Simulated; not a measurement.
# Electron–phonon renormalisation of the gap of ZnO (zincite), part 2 of 7

How does the gap of ZnO (zincite) change when the atoms vibrate?

DFT PBE, scalar-relativistic, plane waves, PAW.

So far, gap on the ground-state mesh (eV): step 2 (run at the given cell) 0.804.

## 3. Curvature at the band edges

The curvature is taken from levels at small steps around each extremum, in 13 directions and at two step lengths.

The input, input.yaml:

```yaml
crystal:
  lattice:
    - [3.2493078425, 0.0, 0.0]
    - [-1.6246539213, 2.8139831364, 0.0]
    - [0.0, 0.0, 5.205709]
  atoms:
    - { symbol: Zn, position: [0.3333333333, 0.6666666667, 0.4989844649] }
    - { symbol: Zn, position: [0.6666666667, 0.3333333333, -0.0010155351] }
    - { symbol: O, position: [0.6666666667, 0.3333333333, 0.3800255351] }
    - { symbol: O, position: [0.3333333333, 0.6666666667, 0.8800255351] }
kpoints:
  mp_grid: { grid: [9, 9, 6] }
hamiltonian:
  xc: pbe
scf:
  occupations: { method: gaussian, width: 0.01 }
  n_extra_bands: 10
output:
  eigenvalues: true
  eigenstates:
    kpoints:
      - [0.0, 0.0, 0.0]
      - [0.004137147, -0.002068574, 0.0]
      - [0.0, 0.003582875, 0.0]
      - [0.0, 0.0, 0.006628115]
      - [0.002925405, 0.001070772, 0.0]
      - [0.002925405, -0.003996177, 0.0]
      - [0.002925405, -0.001462702, 0.004686785]
      - [0.002925405, -0.001462702, -0.004686785]
      [... 98 more points cut here ...]
checkpoint:
  read: start.run
  write: ck
  compress: false
  write_wavefunctions: false
  write_every: 100000
```

Started as:

```console
dft run input.yaml --threads 4 --pin off --max-ram 16384MiB --backend cpu --events-out ev --progress --plain --runs-dir out
```

Numbers of over 12 decimals in the logs are rounded to 6 here.

The program printed:

```text
Warning: checkpoint.read: basis.xc_grid differs: saved 2, current 1 (points along each axis for each point of the dense box; where the key is left out runs that use forces, runs that use the stress, dielectric runs by a finite field, finite-displacement phonons, runs of phonons.displacement_patterns under a GGA or a meta-GGA, phonons by method: dfpt, dielectric runs by the response, runs on support functions, runs on [...]
[...]
Crystal: 4 atoms, lattice volume = 47.598 Å³
Basis set: ecut = 420 eV, 941 PW (Γ)
Bands: 28, of which v1, the nominal top of the filled ones, is band 18 counted from 1 (17 counted from 0)
Symmetry: 12 space group operations
[...]
k-points: 48 of 486 (time reversal used)
[...]
SCF iter   2: F=-7773.667299 eV  HF=-7773.667299 eV  |F-HF|=3.61e-9  |Δ(HF+E_count)|=   3.35e-8  Δρ=4.63e-6  dr2=2.63e-9  ethr=2.74e-11  ⟨swp⟩=3.9  Hψ=3848  notcnv=0
SCF 1 converged in 2 iterations: F = -7773.667299 eV  dr2 = 2.63e-9
[...]
NSCF: frozen V_eff on 106 k-points
SCF converged after 2 iterations
Free energy (F): -7773.667299 eV
[...]
Internal energy: -7773.667299 eV  (E = F + TS)
E sigma→0 (E₀):  -7773.667299 eV
Fermi energy:    7.626802 eV
[...]
--- Band table (eV; the first three rows and the last of 48) ---
  k-point 0: bands = [... 14 lower, 6.4320, 7.1373, 7.2250, 7.2250, 8.0285, 12.4426, 15.4797, 20.0965, ... 6 higher]
  k-point 1: bands = [... 14 lower, 6.4862, 6.5855, 7.1726, 7.1726, 8.6720, 12.2118, 15.6858, 20.0991, ... 6 higher]
  k-point 2: bands = [... 14 lower, 6.6337, 6.6337, 7.0305, 7.0305, 9.6769, 11.5851, 16.3014, 18.7690, ... 6 higher]
  k-point 47: bands = [... 14 lower, 4.5278, 4.5278, 6.0041, 6.0041, 15.2475, 15.2475, 15.2611, 15.2611, ... 6 higher]
```

The job ended after 1.8 s (4 threads of Intel Xeon 6975P-C (Granite Rapids), shared host; peak memory 0.44 GiB).

Numbers from this step:

```
free energy                         : -7773.6673 eV
gap                                 : 0.8036 eV
gap on the ground-state mesh        : 0.8036 eV
direct gap on the ground-state mesh : 0.8036 eV
least direct gap at the extrema     : 0.8036 eV
```

Principal masses from central differences at 0.008 and 0.03 1/Å; none where several bands meet, where no mass tensor could be fitted or where the gap at the point is too small for a parabola. Band extrema:

```csv
band,point,k1,k2,k3,valleys in the zone,degeneracy,E - E_VBM (eV),direct gap there (eV),m1 (m_e),m2 (m_e),m3 (m_e),DOS mass of one valley (m_e),conductivity mass (m_e),non-parabolicity (1/eV)
conduction,Γ,0,0,0,1,1,0.8036,0.8036,0.145,0.145,0.148,0.146,0.146,-
valence,Γ,0,0,0,1,2,0,0.8036,-,-,-,-,-,-
```

Cartesian directions of the cell. Directional masses, by row:

| band | point | branch from the edge | offset from the edge (eV) | m along 100 (m_e) | m along 010 (m_e) | m along 001 (m_e) | m along 110 (m_e) | m along 101 (m_e) | m along 011 (m_e) | m along 111 (m_e) |
| --- | --- | --- | --- | --- | --- | --- | --- | --- | --- | --- |
| conduction | Γ | 1 | 0 | 0.145 | 0.145 | 0.148 | 0.145 | 0.146 | 0.146 | 0.146 |
| valence | Γ | 1 | 0 | 2.21 | 2.19 | 2.92 | 2.18 | 2.49 | 2.49 | 2.25 |
| valence | Γ | 2 | 0 | 0.161 | 0.161 | 2.92 | 0.161 | 0.307 | 0.307 | 0.236 |
| valence | Γ | 3 | 0.0877 | 2.24 | 2.24 | 0.163 | 2.24 | 0.304 | 0.304 | 0.429 |

The band alignment (eV, zero at the valence-band maximum):

```
              energy (eV)
conduction Γ         0.80
   valence Γ         0.00
   valence Γ         0.00
   valence Γ        -0.09
```

The refined gap is 0.804 eV, within a few meV of the value on the ground-state mesh.

## 4. Linear response at Γ

The response to fields and displacements at Γ gives ε∞, the Born charges and the optical modes.

input.yaml, the sections that differ from step 3:

```yaml
scf:
  occupations: { method: fixed }
output:
  eigenvalues: true
phonons:
  method: dfpt
  dielectric: true
  rigid_motions: translations
# crystal, kpoints, hamiltonian: as in step 3
# checkpoint: removed
```

The program printed:

```text
[...]
Crystal: 4 atoms, lattice volume = 47.598 Å³
Basis set: ecut = 420 eV, 941 PW (Γ), exchange–correlation on 48×48×72 points (8 copies of the dense FFT grid, shifted against one another)
Bands: 22, of which v1, the nominal top of the filled ones, is band 18 counted from 1 (17 counted from 0)
Symmetry: 12 space group operations
k-points: 140 of 486 (irreducible under 2 space group operations, time reversal used)
[...]
SCF iter   1: F=—  HF=-7773.665972 eV  |F-HF|=—  |Δ(HF+E_count)|=         —  Δρ=6.68e-4  dr2=6.52e-5  ethr=1.77e-3  ⟨swp⟩=5.3  Hψ=12419  notcnv=0  defer=271
[...]
SCF iter   9: F=-7773.667202 eV  HF=-7773.667202 eV  |F-HF|=2.00e-11  |Δ(HF+E_count)|=  3.98e-10  Δρ=1.57e-7  dr2=1.39e-11  ethr=1.00e-12  ⟨swp⟩=7.9  Hψ=17608  notcnv=0
SCF 1 converged in 9 iterations: F = -7773.667202 eV  dr2 = 1.39e-11
[...]
DFPT response loops at Γ: preconditioner auto → Resta (q_TF=auto, 2.604 Å⁻¹)  ε∞=8.6 (no band partly filled); β = 1.00, the filter's whole step (`scf.mixing.beta` (0.50) is not read by the response loops at its default; to damp them type it under 1.00, their step now; it binds the ground state too); Broyden in place of MSR1
── the response to a field inside a basis, on 14×14×8 k-points: an SCF that follows is theirs, and a resumed run solves both again ──
Bands: 19, of which v1, the nominal top of the filled ones, is band 18 counted from 1 (17 counted from 0)
k-points: 224
[...]
Eigensolver: Dense (224 Hₖ)
SCF iter   1: F=—  HF=-7773.671846 eV  |F-HF|=—  |Δ(HF+E_count)|=         —  Δρ=6.57e-4  dr2=4.00e-5  ethr=1.00e-1
[...]
SCF iter   5: F=-7773.671861 eV  HF=-7773.671861 eV  |F-HF|=4.48e-8  |Δ(HF+E_count)|=   9.48e-8  Δρ=1.12e-5  dr2=1.95e-8  ethr=5.70e-10
SCF 1 converged in 5 iterations: F = -7773.671861 eV  dr2 = 1.95e-8
[...]
WARN: field response: ε∞ stands inside a basis, on 14×14×8 points; the force constants stand on the 9×9×6 k-mesh, whose period is 9.94 times the interband length at k = (0.0000, 0.0000, 0.0000), direct gap 0.804 eV, under 14: take them and everything formed from them as unconverged, and compare with a denser kpoints.mp_grid
SCF converged after 9 iterations
Free energy (F): -7773.667202 eV
[...]
Internal energy: -7773.667202 eV  (E = F + TS)
E sigma→0 (E₀):  -7773.667202 eV
Fermi energy:    7.225002 eV
[...]
--- Band table (eV; the first three rows and the last of 140) ---
  k-point 0: bands = [... 14 lower, 6.4321, 7.1373, 7.2250, 7.2250, 8.0285, 12.4425, 15.4796, 20.0965]
  k-point 1: bands = [... 14 lower, 6.4862, 6.5855, 7.1726, 7.1726, 8.6720, 12.2118, 15.6857, 20.0991]
  k-point 2: bands = [... 14 lower, 6.6338, 6.6338, 7.0305, 7.0305, 9.6768, 11.5850, 16.3014, 18.7691]
  k-point 139: bands = [... 14 lower, 5.2999, 5.2999, 5.9578, 5.9578, 13.2522, 13.2522, 16.1664, 16.1664]
--- Phonons (Γ-DFPT): 4 representative perturbations + reference, on 140 of 486 k-points (Σ response iterations 14) ---
  k mesh reduced under 2 symmetry operations, with k and −k counted as one. Each operation leaves every solved perturbation unchanged. A smaller set is not considered because the run solves the response to a homogeneous field
  ASR residual: 6.347e-5 → 0.000e0 eV/Å²; symmetrization residual: 1.234e-5 eV/Å²
  ASR residual per site (eV/Å²): 6.35e-5 6.35e-5 3.95e-5 3.95e-5
  Γ frequencies (cm⁻¹): 0.00 0.00 0.00 86.24 86.24 250.73 367.52 390.88 390.88 423.25 423.25 531.22
  ε∞ (high-frequency dielectric tensor):
        5.082334    -0.000000    -0.000000
       -0.000000     5.082334    -0.000000
       -0.000000    -0.000000     5.121563
  ε⁰ (static dielectric tensor: ions relaxed, cell fixed):
        9.809648     0.000000    -0.000000
        0.000000     9.809648    -0.000000
       -0.000000    -0.000000    10.694043
  ε⁰ − ε∞ (ionic part):
        4.727314     0.000000     0.000000
        0.000000     4.727314     0.000000
        0.000000     0.000000     5.572480
  softest optical mode at Γ: 86.24 cm⁻¹; the repairs (sum rule, projections) moved no ω² at Γ by more than (1.79 cm⁻¹)²
  Born effective charges Z* (e; rows j = field, columns β = displacement):
    site 0:
         2.11899    0.00000   -0.00000
         0.00000    2.11899   -0.00000
        -0.00000   -0.00000    2.16315
    site 1:
         2.11899    0.00000   -0.00000
         0.00000    2.11899   -0.00000
        -0.00000   -0.00000    2.16315
    site 2:
        -2.11899   -0.00000    0.00000
        -0.00000   -2.11899    0.00000
         0.00000    0.00000   -2.16315
    site 3:
        -2.11899   -0.00000    0.00000
        -0.00000   -2.11899    0.00000
         0.00000    0.00000   -2.16315
  Z* charge neutrality: 2.100e-3 e pre-enforcement
  solved inside a basis spanned on kpoints, on 14×14×8 k-points transformed towards the longest dipole: ε∞ is read to err by 1.6e-2, Z* by 1.4e-2 e (field_mesh: kpoints solves on kpoints); Z* is corrected for what the basis lacks
  optical modes at Γ without the LO–TO term, one row a degenerate level:
      ω (cm⁻¹)  modes    IR ((D/Å)²/amu)
         86.24      2             0.0000
        250.73      1             0.0000
        367.52      1            16.7973
        390.88      2            32.2370
        423.25      2             0.0000
        531.22      1             0.0000
  optical modes at Γ + LO–TO along q̂ = [1.0000, 0.0000, 0.0000]:
      ω (cm⁻¹)  modes    IR ((D/Å)²/amu)
         86.24      2             0.0000
        250.73      1             0.0000
        367.52      1            16.7973
        390.88      1            16.1185
        423.25      2             0.0000
        531.22      1             0.0000
        543.04      1            16.1185
  optical modes at Γ + LO–TO along q̂ = [0.0000, 1.0000, 0.0000]:
      ω (cm⁻¹)  modes    IR ((D/Å)²/amu)
         86.24      2             0.0000
        250.73      1             0.0000
        367.52      1            16.7973
        390.88      1            16.1185
        423.25      2             0.0000
        531.22      1             0.0000
        543.04      1            16.1185
  optical modes at Γ + LO–TO along q̂ = [0.0000, 0.0000, 1.0000]:
      ω (cm⁻¹)  modes    IR ((D/Å)²/amu)
         86.24      2             0.0000
        250.73      1             0.0000
        390.88      2            32.2370
        423.25      2             0.0000
        531.07      1            16.7973
        531.22      1             0.0000
```

Wall time 31 s (4 threads); peak memory 1.4 GiB; 1.9 min of CPU time.

Reading the cycles: dr2 is the Hartree energy of the density residual (eV), the measure of convergence; HF is the Harris–Foulkes estimate of the energy, which meets the free energy F at convergence.

Numbers from this step:

```yaml
free_energy: -7773.6672 eV
point_group: 6mm
gap_on_the_ground_state_mesh: 0.8035 eV
direct_gap_on_the_ground_state_mesh: 0.8035 eV
```

ε∞:

```
5.08 0.00 0.00
0.00 5.08 0.00
0.00 0.00 5.12
```

ε₀ (ions relaxed, fixed cell):

```
 9.81  0.00  0.00
 0.00  9.81  0.00
 0.00  0.00 10.69
```

Born charge (rows field, columns displacement) (e), principal values of the symmetric part by kind of site:

```csv
atom,atoms with these values,low,middle,high,mean
Zn1,2,2.12,2.12,2.16,2.13
O3,2,-2.16,-2.12,-2.12,-2.13
```

In full for O3:

```
-2.12  0.00  0.00
 0.00 -2.12  0.00
 0.00  0.00 -2.16
```

Transverse modes. Lines of the infrared spectrum (strongest = 100):

```csv
position (cm⁻¹),label,"IR intensity ((D/A)^2/amu), degenerate modes summed, relative"
86,E2,0.0
251,B1,0.0
368,A1,52
391,E1,100
423,E2,0.0
531,B1,0.0
```

No LO-TO term; unit eigenvectors of the mass-weighted matrix. Modes at Γ, with each element's share of the kinetic energy:

```csv
mode,frequency (cm⁻¹),symmetry,Zn %,O %
1,0.0,-,80,20
2,0.0,-,80,20
3,0.0,-,80,20
4,86.2,E2,85,15
5,86.2,E2,85,15
6,250.7,B1,98,2
7,367.5,A1,20,80
8,390.9,E1,20,80
9,390.9,E1,20,80
10,423.2,E2,15,85
11,423.2,E2,15,85
12,531.2,B1,2,98
```

Displacements in mode 4 (86.2 cm⁻¹), the largest set to 1:
```
Zn1  0.00  1.00  0.00
Zn2  0.00 -1.00  0.00
O3   0.00  0.84  0.00
O4   0.00 -0.84  0.00
```

Displacements in mode 8 (390.9 cm⁻¹), the largest set to 1:
```
Zn1  0.00 -0.24  0.00
Zn2  0.00 -0.24  0.00
O3   0.00  1.00  0.00
O4   0.00  1.00  0.00
```

The ions raise the dielectric constant from 5.10 to 10.1, as means over the axes. At Γ itself the modes leave out the LO-TO term; with it the longitudinal polar modes lie above their transverse partners. The program warns that the force constants are not converged on this k-mesh, which bears on the modes and on the static constant.

## 5. Reference at rest, 4 atoms

The undisplaced cell with the same mesh and settings, so that errors cancel in the differences.

input.yaml, the sections that differ from step 4:

```yaml
scf:
  occupations: { method: gaussian, width: 0.01 }
  n_extra_bands: 10
output:
  eigenvalues: true
  eigenstates: { kpoints: [[0.0, 0.0, 0.0], [0.0, 0.0, 0.0]] }
checkpoint:
  read: start.run
  write: ck
  compress: false
  write_wavefunctions: false
  write_every: 100000
# crystal, kpoints, hamiltonian: as in step 4
# phonons: removed
```

The program printed:

```text
[...]
Crystal: 4 atoms, lattice volume = 47.598 Å³
Basis set: ecut = 420 eV, 941 PW (Γ)
Bands: 28, of which v1, the nominal top of the filled ones, is band 18 counted from 1 (17 counted from 0)
Symmetry: 12 space group operations
[...]
k-points: 48 of 486 (time reversal used)
[...]
SCF iter   2: F=-7773.667299 eV  HF=-7773.667299 eV  |F-HF|=3.61e-9  |Δ(HF+E_count)|=   3.35e-8  Δρ=4.63e-6  dr2=2.63e-9  ethr=2.74e-11  ⟨swp⟩=3.9  Hψ=3848  notcnv=0
SCF 1 converged in 2 iterations: F = -7773.667299 eV  dr2 = 2.63e-9
[...]
SCF converged after 2 iterations
Free energy (F): -7773.667299 eV
[...]
Internal energy: -7773.667299 eV  (E = F + TS)
E sigma→0 (E₀):  -7773.667299 eV
Fermi energy:    7.626802 eV
[...]
--- Band table (eV; the first three rows and the last of 48) ---
  k-point 0: bands = [... 14 lower, 6.4320, 7.1373, 7.2250, 7.2250, 8.0285, 12.4426, 15.4797, 20.0965, ... 6 higher]
  k-point 1: bands = [... 14 lower, 6.4862, 6.5855, 7.1726, 7.1726, 8.6720, 12.2118, 15.6858, 20.0991, ... 6 higher]
  k-point 2: bands = [... 14 lower, 6.6337, 6.6337, 7.0305, 7.0305, 9.6769, 11.5851, 16.3014, 18.7690, ... 6 higher]
  k-point 47: bands = [... 14 lower, 4.5278, 4.5278, 6.0041, 6.0041, 15.2475, 15.2475, 15.2611, 15.2611, ... 6 higher]
```

It took 0.71 s on 4 threads; peak memory 0.44 GiB.

This step gave:

| Item | Value |
| --- | --- |
| free energy | -7773.6673 eV |
| gap on the ground-state mesh | 0.8036 eV |
| direct gap on the ground-state mesh | 0.8036 eV |

From the run's Fermi level; bands 1 to 18 are filled. Levels at the listed points:

```csv
k1,k2,k3,band 16 (eV),band 17 (eV),band 18 (eV),band 19 (eV),band 20 (eV),band 21 (eV)
0,0,0,-0.4895,-0.4018,-0.4018,0.4017,4.816,7.853
0,0,0,-0.4895,-0.4018,-0.4018,0.4017,4.816,7.853
```

At this level the gap is 0.80 eV on the k-mesh of the self-consistent run, which can miss the band edges.

## 6. Frozen phonon, mode 12, mode frequency 531.22 cm⁻¹

The atoms are displaced along one zone-centre mode by its zero-point amplitude, in both senses: the odd part gives the linear coupling, the even part the shift of the gap.

input.yaml, the sections that differ from step 5:

```yaml
crystal:
  lattice:
    - [3.2493078425, 0.0, 0.0]
    - [-1.6246539213, 2.8139831364, 0.0]
    - [0.0, 0.0, 5.205709]
  atoms:
    - { symbol: Zn, position: [0.3333333333, 0.6666666667, 0.4994102252] }
    - { symbol: Zn, position: [0.6666666667, 0.3333333333, -0.0014412955] }
    - { symbol: O, position: [0.6666666667, 0.3333333333, 0.3860135003] }
    - { symbol: O, position: [0.3333333333, 0.6666666667, 0.87403757] }
scf:
  occupations: { method: gaussian, width: 0.01 }
  n_extra_bands: 10
  convergence: { dr2_threshold: 1.0e-10 }
# kpoints, hamiltonian, output: as in step 5
# checkpoint: removed
```

The program printed:

```text
[...]
Crystal: 4 atoms, lattice volume = 47.598 Å³
Basis set: ecut = 420 eV, 941 PW (Γ)
Bands: 28, of which v1, the nominal top of the filled ones, is band 18 counted from 1 (17 counted from 0)
Symmetry: 6 space group operations
[...]
k-points: 62 of 486 (time reversal used)
[...]
SCF iter   1: F=—  HF=-7773.649485 eV  |F-HF|=—  |Δ(HF+E_count)|=         —  Δρ=6.88e-4  dr2=7.21e-5  ethr=1.77e-3  ⟨swp⟩=6.0  Hψ=8298  notcnv=0  defer=1
[...]
SCF iter  10: F=-7773.650826 eV  HF=-7773.650826 eV  |F-HF|=1.18e-11  |Δ(HF+E_count)|=  8.46e-11  Δρ=1.10e-7  dr2=6.14e-12  ethr=1.00e-12  ⟨swp⟩=5.6  Hψ=5149  notcnv=0
SCF 1 converged in 10 iterations: F = -7773.650826 eV  dr2 = 6.14e-12
[...]
SCF converged after 10 iterations
Free energy (F): -7773.650826 eV
[...]
Internal energy: -7773.650826 eV  (E = F + TS)
E sigma→0 (E₀):  -7773.650826 eV
Fermi energy:    7.628258 eV
[...]
--- Band table (eV; the first three rows and the last of 62) ---
  k-point 0: bands = [... 14 lower, 6.4269, 7.1393, 7.2326, 7.2326, 8.0238, 12.4465, 15.4747, 20.0946, ... 6 higher]
  k-point 1: bands = [... 14 lower, 6.4799, 6.5868, 7.1813, 7.1813, 8.6683, 12.2152, 15.6785, 20.0965, ... 6 higher]
  k-point 2: bands = [... 14 lower, 6.6219, 6.6219, 7.0448, 7.0448, 9.6731, 11.5874, 16.2815, 18.8058, ... 6 higher]
  k-point 61: bands = [... 14 lower, 4.4410, 4.6139, 5.9858, 6.0351, 15.0191, 15.0563, 15.3427, 15.4672, ... 6 higher]
```

The job ended after 1.3 s (4 threads; peak memory 0.46 GiB).

Numbers from this step:

| Item | Value |
| --- | --- |
| free energy | -7773.6508 eV |
| energy per atom | -1943.4127 eV |
| gap on the ground-state mesh | 0.7912 eV |
| direct gap on the ground-state mesh | 0.7912 eV |

From the run's Fermi level; bands 1 to 18 are filled. Levels at the listed points:

| k1 | k2 | k3 | band 16 (eV) | band 17 (eV) | band 18 (eV) | band 19 (eV) | band 20 (eV) | band 21 (eV) |
| --- | --- | --- | --- | --- | --- | --- | --- | --- |
| 0 | 0 | 0 | -0.4889 | -0.3956 | -0.3956 | 0.3955 | 4.818 | 7.846 |
| 0 | 0 | 0 | -0.4889 | -0.3956 | -0.3956 | 0.3955 | 4.818 | 7.846 |

## 7. Frozen phonon, mode 12, mode frequency 531.22 cm⁻¹ (run 2)

input.yaml, the sections that differ from step 6:

```yaml
crystal:
  lattice:
    - [3.2493078425, 0.0, 0.0]
    - [-1.6246539213, 2.8139831364, 0.0]
    - [0.0, 0.0, 5.205709]
  atoms:
    - { symbol: Zn, position: [0.3333333333, 0.6666666667, 0.4985587045] }
    - { symbol: Zn, position: [0.6666666667, 0.3333333333, -0.0005897748] }
    - { symbol: O, position: [0.6666666667, 0.3333333333, 0.37403757] }
    - { symbol: O, position: [0.3333333333, 0.6666666667, 0.8860135003] }
# kpoints, hamiltonian, scf, output: as in step 6
```

The program printed:

```text
[...]
Crystal: 4 atoms, lattice volume = 47.598 Å³
Basis set: ecut = 420 eV, 941 PW (Γ)
Bands: 28, of which v1, the nominal top of the filled ones, is band 18 counted from 1 (17 counted from 0)
Symmetry: 6 space group operations
[...]
k-points: 62 of 486 (time reversal used)
[...]
--- Band table (eV; the first three rows and the last of 62) ---
  k-point 0: bands = [... 14 lower, 6.4269, 7.1393, 7.2326, 7.2326, 8.0238, 12.4465, 15.4747, 20.0946, ... 6 higher]
  k-point 1: bands = [... 14 lower, 6.4799, 6.5868, 7.1813, 7.1813, 8.6683, 12.2152, 15.6785, 20.0965, ... 6 higher]
  k-point 2: bands = [... 14 lower, 6.6219, 6.6219, 7.0448, 7.0448, 9.6731, 11.5874, 16.2815, 18.8058, ... 6 higher]
  k-point 61: bands = [... 14 lower, 4.4410, 4.6139, 5.9858, 6.0351, 15.0191, 15.0563, 15.3427, 15.4672, ... 6 higher]
[key lines of the parts left out:]
SCF converged after 10 iterations
Free energy (F): -7773.650826 eV
Fermi energy:    7.628258 eV
```

Elapsed: 1.2 s, on 4 threads; peak memory 0.45 GiB.

(Part 2 of 7 ends here.)

[Launcher and loader lines and one remark on files are left out of these logs.]

[Logs are printed without paths, hosts, clocks, repeated set-up lines and the standing remarks that a program may print on its own settings, such as how far it seeks lower states.]

[Hosts, paths, dates, database ids (printed as entryN), source tags and the programs' standing remarks are cut or masked in the printed files.]
